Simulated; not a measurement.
# Magnetic state of Fe3Si from several starts, part 2 of 2

Does Fe3Si prefer parallel or opposed moments?

Plane-wave spin-polarised DFT; first run at PBEsol; each input names its own settings.

So far, largest site moment (μB): step 2 (run 1 (ferro +++)) 2.61; step 3 (run 2 (ferri +−+)) 2.61; step 4 (start 3: antiferro q=(1/2,1/2,1/2) +−+−+−) 2.57.

## 5. Order 4, typed as antiferro q=(0,0,1/2) +−−++−

Level of this step: PBEsol; plane-wave spin-polarised DFT, collinear, default PAW files, self-consistent single point.

The density is converged from the given moments; the state reached depends on that start.

The cell is doubled to 8 atoms to hold this order.

This run holds the same structure in another cell (a 5.671 → 2.836 Å, b 4.010 → 2.836 Å, c 6.194 → 11.014 Å, α 71.1 → 90.0°, β 62.8 → 90.0°, γ 45.0 → 90.0°).

input.yaml

```yaml
crystal:
  lattice:
    - [2.835638, 0.0, 0.0]
    - [0.0, 2.835638, 0.0]
    - [0.0, 0.0, 11.014082]
  atoms:
    - { symbol: Fe, position: [0.5, 0.5, 0.3788825], spin: 2.8 }
    - { symbol: Fe, position: [0.5, 0.5, 0.8788825], spin: -2.8 }
    - { symbol: Fe, position: [0.0, 0.0, 0.25], spin: -2.8 }
    - { symbol: Fe, position: [0.0, 0.0, 0.75], spin: 2.8 }
    - { symbol: Fe, position: [0.5, 0.5, 0.1211175], spin: 2.8 }
    - { symbol: Fe, position: [0.5, 0.5, 0.6211175], spin: -2.8 }
    - { symbol: Si, position: [0.0, 0.0, 0.0] }
    - { symbol: Si, position: [0.0, 0.0, 0.5] }
magnetization:
  spin_polarized: true
kpoints:
  mp_grid: { grid: [12, 12, 3] }
hamiltonian:
  xc: pbesol
scf:
  occupations: { method: fermi_dirac, width: 0.1 }
  lower_state_search: "off"
checkpoint:
  write: ground.run
  compress: false
  write_wavefunctions: false
  write_every: 100000
```

On the command line:

```
$ dft run input.yaml --threads 4 --pin off --max-ram 8192MiB --backend cpu --events-out ev --progress --plain --runs-dir out
```

Numbers of over 12 decimals in the logs are rounded to 6 here.

What it wrote:

```text
[...]
Crystal: 8 atoms, lattice volume = 88.563 Å³
Basis set: ecut = 420 eV, 1745 PW (Γ)
Bands: 73, of which v1, the nominal top of the filled ones, is band 52 counted from 1 (51 counted from 0)
Symmetry: 16 space group operations
[...]
k-points: 56 of 432
[...]
Starting moments: Σ|m| = 16.8 μB on 6 of 8 sites
[...]
Per-site moments (μB) at R_I (Å): [(-1.231852, 0.993429), (1.231858, 0.993429), (-2.623314, 1.013396), (2.623313, 1.013396), (-1.231852, 0.993429), (1.231858, 0.993429), (-3.4917216201397224e-7, 0.993429), (-3.4917216125270656e-7, 0.993429)]
Free energy (F): -27938.508099 eV
[...]
Internal energy: -27938.289977 eV  (E = F + TS)
E sigma→0 (E₀):  -27938.399038 eV
Entropy (-TS):   -0.218121 eV (-27.265 meV/atom)
Fermi energy:    17.877133 eV
[...]
[key lines of the parts left out:]
SCF converged after 45 iterations
Magnetization: 0.0000 μB (52.0000 up, 52.0000 down)
```

Run time: 37 s. Hardware: 4 threads of Arm Neoverse V1, shared host; peak memory 0.78 GiB; 2.4 min of CPU time.

The run ends antiferromagnetic, with moments up to 2.62 μB; some typed moments turned over, 11.4 meV an atom below the first run in free energy.

## 6. Order 5, typed as antiferro q=(0,1/2,1/2) +−+−−+

This order needs a doubled cell of 8 atoms.

This run holds the same structure in another cell (b 2.836 → 5.671 Å, c 11.014 → 6.194 Å, α 90.0 → 62.8°).

input.yaml, the sections that differ from step 5:

```yaml
crystal:
  lattice:
    - [2.835638, 0.0, 0.0]
    - [0.0, 5.671276, 0.0]
    - [0.0, 2.835638, 5.507041]
  atoms:
    - { symbol: Fe, position: [0.5, 0.8711175, 0.757765], spin: 2.8 }
    - { symbol: Fe, position: [0.5, 0.3711175, 0.757765], spin: -2.8 }
    - { symbol: Fe, position: [0.0, 0.75, 0.5], spin: 2.8 }
    - { symbol: Fe, position: [0.0, 0.25, 0.5], spin: -2.8 }
    - { symbol: Fe, position: [0.5, 0.1288825, 0.242235], spin: -2.8 }
    - { symbol: Fe, position: [0.5, 0.6288825, 0.242235], spin: 2.8 }
    - { symbol: Si, position: [0.0, 0.0, 0.0] }
    - { symbol: Si, position: [0.0, 0.5, 0.0] }
kpoints:
  mp_grid: { grid: [12, 7, 6] }
# magnetization, hamiltonian, scf, checkpoint: as in step 5
```

What it wrote:

```text
[...]
Crystal: 8 atoms, lattice volume = 88.563 Å³
Basis set: ecut = 420 eV, 1755 PW (Γ)
Bands: 73, of which v1, the nominal top of the filled ones, is band 52 counted from 1 (51 counted from 0)
Symmetry: 4 space group operations
[...]
k-points: 154 of 504
[...]
Starting moments: Σ|m| = 16.8 μB on 6 of 8 sites
[...]
Per-site moments (μB) at R_I (Å): [(0.000320796, 0.993429), (-0.000320796, 0.993429), (2.622724, 1.013396), (-2.622724, 1.013396), (-0.000320796, 0.993429), (0.000320796, 0.993429), (7.095216754980566e-17, 0.993429), (-7.094878456151994e-17, 0.993429)]
Free energy (F): -27938.022012 eV
[...]
Internal energy: -27937.752657 eV  (E = F + TS)
E sigma→0 (E₀):  -27937.887334 eV
Entropy (-TS):   -0.269355 eV (-33.669 meV/atom)
Fermi energy:    18.000633 eV
[...]
[key lines of the parts left out:]
SCF converged after 31 iterations
Magnetization: 0.0000 μB (52.0000 up, 52.0000 down)
```

It took 40 s on 4 threads; peak memory 1.3 GiB; 2.7 min of CPU time.

The run ends antiferromagnetic, with moments up to 2.62 μB; some typed moments fell under 0.15 μB, 49.4 meV an atom above the first run in free energy.

## 7. Start 6: antiferro q=(1/2,1/2,1/2) +−+−−+

The cell is doubled to 8 atoms to hold this order.

input.yaml, the sections that differ from step 6:

```yaml
crystal:
  lattice:
    - [5.671276, 0.0, 0.0]
    - [2.835638, 2.835638, 0.0]
    - [2.835638, 0.0, 5.507041]
  atoms:
    - { symbol: Fe, position: [0.6211175, 0.5, 0.757765], spin: 2.8 }
    - { symbol: Fe, position: [0.1211175, 0.5, 0.757765], spin: -2.8 }
    - { symbol: Fe, position: [0.75, 0.0, 0.5], spin: 2.8 }
    - { symbol: Fe, position: [0.25, 0.0, 0.5], spin: -2.8 }
    - { symbol: Fe, position: [0.8788825, 0.5, 0.242235], spin: -2.8 }
    - { symbol: Fe, position: [0.3788825, 0.5, 0.242235], spin: 2.8 }
    - { symbol: Si, position: [0.0, 0.0, 0.0] }
    - { symbol: Si, position: [0.5, 0.0, 0.0] }
kpoints:
  mp_grid: { grid: [12, 12, 12] }
# magnetization, hamiltonian, scf, checkpoint: as in step 6
```

What it wrote:

```text
[...]
Crystal: 8 atoms, lattice volume = 88.563 Å³
Basis set: ecut = 420 eV, 1727 PW (Γ)
Bands: 73, of which v1, the nominal top of the filled ones, is band 52 counted from 1 (51 counted from 0)
Symmetry: 8 space group operations
[...]
k-points: 163 of 1728 (time reversal used)
[...]
Starting moments: Σ|m| = 16.8 μB on 6 of 8 sites
[...]
Free energy (F): -27938.078118 eV
[...]
Internal energy: -27937.814525 eV  (E = F + TS)
E sigma→0 (E₀):  -27937.946322 eV
Entropy (-TS):   -0.263592 eV (-32.949 meV/atom)
Fermi energy:    17.983685 eV
[...]
[key lines of the parts left out:]
SCF converged after 30 iterations
Magnetization: 0.0000 μB (52.0000 up, 52.0000 down)
```

It took 79 s on 4 threads; peak memory 1.3 GiB; 5.3 min of CPU time.

The run ends antiferromagnetic, with moments up to 2.57 μB; some typed moments fell under 0.15 μB, 42.4 meV an atom above the first run in free energy.

## 8. Ranking

Lowest of the starts tried; no proof of the ground state; «order kept» is no where a typed moment turned over or fell under 0.15 μB. Ranking, by row:

```csv
typed order,final state,order kept,energy over the lowest (meV an atom),energy (meV a magnetic atom),largest moment (μB),net moment (μB a cell),atoms
"antiferro q=(0,0,1/2) +--++-",antiferromagnetic,no,0,0,2.623,0,8
ferri +-+,ferromagnetic,no,11.36,15.15,2.613,-4.843,4
ferro +++,ferromagnetic,yes,11.36,15.15,2.613,4.843,4
"antiferro q=(1/2,1/2,1/2) +-+--+",antiferromagnetic,no,53.75,71.66,2.574,0,8
"antiferro q=(1/2,1/2,1/2) +-+-+-",antiferromagnetic,no,53.75,71.66,2.574,0,8
"antiferro q=(0,1/2,1/2) +-+--+",antiferromagnetic,no,60.76,81.01,2.623,0,8
```

## 9. Outcome

```
lowest state found                : antiferromagnetic (typed antiferro q=(0,0,1/2) +−−++−)
largest site moment in that state : 2.62 μB
net moment a cell in that state   : 0 μB
next state                        : ferromagnetic, 15.1 meV a magnetic atom higher
```

**Reading.** Of the runs that finished, the antiferromagnetic state from the start «antiferro q=(0,0,1/2) +−−++−» lies lowest, with moments up to 2.62 μB, 15 meV a magnetic atom below the next, a ferromagnetic state. 5 of 6 starts lost or turned typed moments, so their energies belong to the state reached, not the one typed. These are free energies at a smearing of 0.1 eV; extrapolated to zero width the step to the next state is 17.6 meV a magnetic atom.

To bear in mind: The k meshes of the cells are not all equivalent, which blurs small differences. Only free energies at a smearing of 0.1 eV are compared; with states at the Fermi level the differences shift at zero width. Only 4 distinct collinear end states were compared; further patterns, canted and longer-period orders are not in the ranking. The cell is a computed entry of a database, at its computed volume; whether it is the phase that this substance takes at low temperature was not checked, so the results belong to this structure alone. The program's own search for lower states was off in the run that this rests on.

[Logs and program files are shortened in this print: banners, set-up blocks, solver, clock and traceback lines can be left out without a mark of their own.]

[Logs are printed without paths, hosts, clocks, repeated set-up lines and the standing remarks that a program may print on its own settings, such as how far it seeks lower states.]

[Hosts, paths, dates, database ids (printed as entryN), source tags and the programs' standing remarks are cut or masked in the printed files.]

[Where a cell is said to come from a database of computed structures, the database is the Materials Project.]
